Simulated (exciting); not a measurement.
Consider MgSe, space group F-43m.

```cif
data_structure
_symmetry_space_group_name_H-M 'P 1'
_symmetry_Int_Tables_number 1
_cell_length_a 4.1987
_cell_length_b 4.1987
_cell_length_c 4.1987
_cell_angle_alpha 60.000
_cell_angle_beta 60.000
_cell_angle_gamma 60.000
_cell_volume 52.34
loop_
_atom_site_label
_atom_site_type_symbol
_atom_site_fract_x
_atom_site_fract_y
_atom_site_fract_z
_atom_site_occupancy
Se1 Se 0.75000 0.75000 0.75000 1
Mg2 Mg 0.00000 0.00000 0.00000 1
```

Absorber: atom 1, with 4 Mg at 2.57 Å (tetrahedral, site symmetry -43m). Method: exciting, all-electron LAPW+lo, LDA, exchange and screened direct term (singlet BSE), 5×5×5 shifted k points, 20 conduction bands, |G+q| up to 3 bohr⁻¹, full RPA screening with nempty = 43, Lorentzian half width 1.17 eV.

What does the Se K spectrum look like, and is there a bound core exciton?

Bound core exciton? Undecided on this mesh: the first bright state (over 5 % of the brightest) lies at 0.25 eV from the Kohn–Sham onset and at -0.20 eV from the lowest bare transition of its own mesh; weaker or dark states reach down to -0.16 eV. Maxima (height): 2.6 eV (1.00) and 12.3 eV (0.54).

Energy from the Kohn–Sham onset, core level to the lowest empty state found on the meshes used; Im ε in relative units:

```csv
E (eV),Im ε
-8.5,0.03
-8.0,0.03
-7.5,0.03
-7.0,0.03
-6.5,0.04
-6.0,0.04
-5.5,0.05
-5.0,0.05
-4.5,0.06
-4.0,0.07
-3.5,0.08
-3.0,0.10
-2.5,0.12
-2.0,0.14
-1.5,0.18
-1.0,0.24
-0.5,0.33
0.0,0.46
0.5,0.65
1.0,0.85
1.5,0.97
2.0,1.00
2.5,1.00
3.0,0.99
3.5,0.96
4.0,0.92
4.5,0.87
5.0,0.79
5.5,0.71
6.0,0.64
6.5,0.60
7.0,0.57
7.5,0.53
8.0,0.49
8.5,0.46
9.0,0.45
9.5,0.46
10.0,0.47
10.5,0.49
11.0,0.51
11.5,0.52
12.0,0.53
12.5,0.54
13.0,0.53
13.5,0.53
14.0,0.53
14.5,0.52
15.0,0.51
15.5,0.50
16.0,0.48
16.5,0.45
17.0,0.44
17.5,0.42
18.0,0.42
18.5,0.41
19.0,0.39
```

A mesh of 125 points doesn't converge binding energies. Exchange and the short-range direct term aren't converged in the kernel cutoff. The zero comes from the unshifted 4×4×4 ground-state mesh; it is exact only where the band minimum lies on that mesh. The structure is a Materials Project entry, computed there, and may be a hypothetical form.

Measured cost of this study's runs, whether or not they are used above (exciting, LDA, LAPW, MgSe, 2 atoms), all on 4 MPI ranks of Arm Neoverse V1, shared host:

| run | k-mesh | empty bands | runs | wall time |
| --- | --- | --- | --- | --- |
| SCF | 4×4×4 | – | 2 | 12 to 15 s each |
| core-level BSE | 5×5×5 | 20 | 1 | 19 min |

Each time is that of one step. Some steps read the files of earlier runs, which need not all be listed here.

[Banner, clock and machine lines of the logs are left out without a mark of their own.]

[Logs are printed without paths, hosts, clocks, repeated set-up lines and the standing remarks that a program may print on its own settings, such as how far it seeks lower states.]

[Hosts, paths, dates, database ids (printed as entryN), source tags and the programs' standing remarks are cut or masked in the printed files.]
